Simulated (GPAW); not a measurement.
# Derivative discontinuity of the GLLB-SC gap in Cs₂InAgCl₆ from a free-electron spread of levels

A Kohn-Sham gap is a difference between levels of one fixed potential. The energy needed to create a separate electron and hole, which matters for contacts and band offsets, also contains the jump of that potential when an electron is added. For the double perovskite Cs₂InAgCl₆, how large is this jump in the GLLB-SC potential? The first attempt below contains an error, which a later check exposes and which is then corrected.

## From the response potential to the jump

In atomic units, GLLB writes the response part of the exchange potential as a sum over filled states:

v_resp(r) = Σ_i K √(ε_r − ε_i) |ψ_i(r)|² / n(r)

The reference level ε_r lies at the valence top. The constant K is fixed on the uniform electron gas. There the exchange potential is −k_F/π and the potential of the exchange hole is −3k_F/2π, so the response part is their difference, k_F/2π. All states have the same |ψ_i|²/n, and the sum becomes K times an average over the Fermi sphere:

⟨√(ε_F − ε)⟩ = (3/k_F³) ∫₀^k_F k² √((k_F² − k²)/2) dk

With k = k_F sin θ this is

(3k_F/√2) ∫₀^(π/2) sin²θ cos²θ dθ = (3k_F/√2)(π/16) = 3πk_F/(16√2)

Equating K times this average to k_F/2π gives

K = 8√2/(3π²)

Using this K in a crystal is the first approximation.

An added electron, even a vanishing fraction of one, moves ε_r to the conduction bottom, higher by the Kohn-Sham gap E_g. To lowest order the orbitals stay as they are. With d_i the depth of level i below the valence top, the potential jumps by

Δv(r) = Σ_i K [√(E_g + d_i) − √d_i] |ψ_i(r)|² / n(r)

To first order, the lowest empty state ψ_c rises by the expectation value

Δ_x = K Σ_i w_i [√(E_g + d_i) − √d_i], w_i = ∫ |ψ_c|² |ψ_i|² / n d³r

Since Σ_i |ψ_i|² = n, the weights add up to one. The bracket is largest at d = 0, which gives the bound Δ^max = K√E_g.

The second approximation gives all outer valence states equal weight. The third spreads them like a free-electron band of width W:

g(d) = (3/2) W^(−3/2) √(W − d)

Integrated from aW to bW, this gives a slice the share (1 − a)^(3/2) − (1 − b)^(3/2). The width follows from filling the Fermi sphere with two spins per state, n = k_F³/3π², where n is now the mean valence density:

W = (ħ²/2m₀)(3π²n)^(2/3)

## First attempt

The starting structure came from the Crystallography Open Database.

| quantity | symbol | value | unit | origin |
| --- | --- | --- | --- | --- |
| volume of the cell | V | 286.9 | Å³ | from the cell |
| valence electrons in the cell: 2 Cs × 1 + 1 In × 3 + 1 Ag × 1 + 6 Cl × 7 (filled d shells not counted) | N | 48 | – | counted from the periodic table |
| origin of the cell | cell | measured (diffraction) | – | structure |
| k-point mesh of the calculation | k | 4×4×4 | – | setting of the run |
| Kohn-Sham gap of the GLLB-SC potential on the mesh | E_g^KS | 1.876 | eV | computed [1] |
| gap with LDA along the band path (direct) | E_g^0 | 0.8904 | eV | computed [2] |

[1] Computed: GPAW 26.7.0, DFT, GLLB-SC with its derivative discontinuity, plane waves, PAW.

[2] Computed: GPAW 26.7.0, DFT, LDA, plane waves, PAW.

Constants: ħ^2/2m_0 = 3.81 eV Å²; e^2/4πε_0 = 14.4 eV Å; E_h = 27.211 eV.

The density is

n = N/V = 48 / 286.9 Å³ = 0.1673 Å⁻³

With 3π²n = 4.954 Å⁻³, the width is

W = 3.81 eV Å² × (4.954 Å⁻³)^(2/3) = 11.1 eV

The constant is

K = 8√2/(3π²) = 0.3821 eV^(1/2)

For the integral, the band is cut into six slices, thinner near the top where the bracket varies fastest. The bracket is taken at the middle of each slice and multiplied by the share.

valence band cut into six slices of depth: share of the states, (1 − a)^{3/2} − (1 − b)^{3/2} for a slice from aW to bW, and the jump at its middle (from W and E_g):

| slice (a to b) | depth d (eV) | share | √(E_g + d) − √d | product |
| --- | --- | --- | --- | --- |
| 0 to 0.04 | 0.222 | 0.0594 | 0.977 | 0.0580 |
| 0.04 to 0.12 | 0.888 | 0.115 | 0.720 | 0.0829 |
| 0.12 to 0.25 | 2.05 | 0.176 | 0.549 | 0.0967 |
| 0.25 to 0.45 | 3.88 | 0.242 | 0.429 | 0.104 |
| 0.45 to 0.7 | 6.38 | 0.244 | 0.347 | 0.0846 |
| 0.7 to 1 | 9.43 | 0.164 | 0.292 | 0.0479 |

Adding the last column gives

Σ = 0.474 eV^(1/2)

and therefore

Δ_x = 0.3821 × 0.474 = 0.181 eV

## The units do not fit

Checking the units of the last line raises the alarm. The expression 8√2/(3π²) is a pure number; the unit eV^(1/2) was attached to it although no quantity in it carries that unit. A pure number times eV^(1/2) is not an energy.

The fault lies in the change from atomic units, where the hartree is one and drops out of sight. In ordinary units the response potential of the gas is (e²/4πε₀)k_F/2π, and the averaged root is (3π/16)k_F√(ħ²/2m₀). Their ratio is

K = (8/(3π²)) (e²/4πε₀) / √(ħ²/2m₀) = (8√2/(3π²)) √E_h

because E_h = (e²/4πε₀)² / (2 × ħ²/2m₀). The missing factor is the root of the hartree.

## Corrected values

With √E_h = √(27.211 eV) = 5.216 eV^(1/2),

K = 8√2/(3π²) × 5.216 eV^(1/2) = 1.993 eV^(1/2)

The slices and their sum do not contain K and stand unchanged. The bound is

Δ^max = 1.993 × √1.876 = 2.73 eV

and the estimate, well below it, is

Δ_x = 1.993 × 0.474 = 0.945 eV

The fundamental gap and the relative size of the jump follow:

E_g^QP = 1.876 + 0.945 = 2.821 eV

Δ_x/E_g = 0.945/1.876 = 0.504

| quantity | this estimate | held against | unit | estimate less reference |
| --- | --- | --- | --- | --- |
| discontinuity, against the program's value from the true orbitals | 0.945 | 0.818 (a) | eV | +0.127 (+15.5 %) |
| gap, against the program's sum | 2.821 | 2.694 (a) | eV | +0.13 (+4.7 %) |

(a) Full calculation, as in [1].

## What the comparison tests

The reference is a GLLB-SC calculation that evaluates the same jump with the true orbitals. It tests the weights and the spread of levels, not GLLB-SC against nature. The estimate is too high by 0.127 eV, or 15.5 %. The smaller percentage for the gap is no separate success, since both sums contain the same 1.876 eV.

The likely main cause is the weighting. The lowest empty state has much In 5s character and reaches into the indium atom, where the filled 4d shell holds much of the density. Such deep levels have small brackets, and the estimate leaves them out. Moving a third of the weight from the average bracket, 0.474, to that of the deepest slice, 0.292, would lower Δ_x by roughly 0.1 eV. The sign and possible size are thus argued; the actual weight is not determined here.

The Ag 4d levels, also left out, lie near the valence top and act the other way, so part of the agreement may rest on cancellation. The slicing is not to blame: the bracket is convex in d, so its midpoint value is slightly too low, by about one per cent in the sum.

The input gap is itself a computed value. An error in it would pass into both the estimate and the reference, so this comparison could not reveal it. For the same structure, the LDA gap along the band path is 0.99 eV smaller.

For this compound, then, the jump is 0.945 eV by the simple estimate and 0.818 eV by the full calculation, roughly half the Kohn-Sham gap. The estimate gives the scale of the jump, with an error of 15.5 %.

## Range of validity

The formula applies to an undoped insulator with a static lattice and kT far below the gap. For E_g much smaller than W, the bracket tends to E_g/(2√d) over most of the band, and Δ_x is nearly proportional to E_g. For E_g much larger than W, it approaches K√E_g. The ratio Δ_x/E_g therefore falls slowly as the gap grows at fixed W.

- **Temperature:** lattice vibrations shift the levels, even at absolute zero through zero-point motion. Electron-phonon theory must then be added.
- **Doping:** once carriers fill part of the conduction band, ε_r already lies there and the jump across the gap no longer applies. Screening and band filling set the shift.
- **Size:** in small crystals, confinement changes E_g, and polarisation of the surroundings adds an energy absent from the formula.
- **Coupling:** only exchange is kept in the jump, and correlation would reduce it. Where screening must be treated explicitly, a many-body self-energy takes over; heavy elements also call for spin-orbit coupling. Optical absorption requires the electron-hole attraction, which binds excitons below the fundamental gap.

Measured cost of this study's runs, whether or not they are used above (GPAW, Cs2InAgCl6, 10 atoms, cutoff 450 eV), on shared hosts:

| run | level | k-mesh | bands | screening cutoff | frequencies | hardware | wall time |
| --- | --- | --- | --- | --- | --- | --- | --- |
| SCF | LDA | 4×4×4 | – | – | – | 4 MPI ranks of Intel Xeon Platinum 8559C (Emerald Rapids) | 48 s |
| bands | LDA | – | – | – | – | 4 MPI ranks of Intel Xeon Platinum 8559C (Emerald Rapids) | 3.3 min |
| states at fixed density | LDA | 2×2×2 | 975 | – | – | 3 MPI ranks of Intel Xeon Platinum 8559C (Emerald Rapids) | 2.6 min |
| G0W0 | LDA | 2×2×2 | 158 | 39 eV | plasmon pole | 4 MPI ranks of Intel Xeon Platinum 8559C (Emerald Rapids) | 27 s |
| G0W0 | LDA | 2×2×2 | 448 | 78 eV | plasmon pole | 4 MPI ranks of Intel Xeon Platinum 8559C (Emerald Rapids) | 92 s |
| SCF | GLLB-SC | 4×4×4 | – | – | – | 4 MPI ranks of Intel Xeon Platinum 8559C (Emerald Rapids) | 70 s |
| G0W0 | LDA | 2×2×2 | – | 130 eV | plasmon pole | 4 MPI ranks of Intel Xeon Platinum 8559C (Emerald Rapids) | 12 min |
| G0W0 | LDA | 2×2×2 | 448 | 78 eV | full frequency | 4 MPI ranks of Intel Xeon Platinum 8559C (Emerald Rapids) | 6.4 min |
| states at fixed density | LDA | 4×4×4 | 168 | – | – | 4 MPI ranks of Intel Xeon Platinum 8559C (Emerald Rapids) | 52 s |
| G0W0 | LDA | 4×4×4 | 158 | 39 eV | plasmon pole | 4 MPI ranks of Intel Xeon Platinum 8559C (Emerald Rapids) | 3 min |

Each time is that of one step. Some steps read the files of earlier runs, which need not all be listed here.
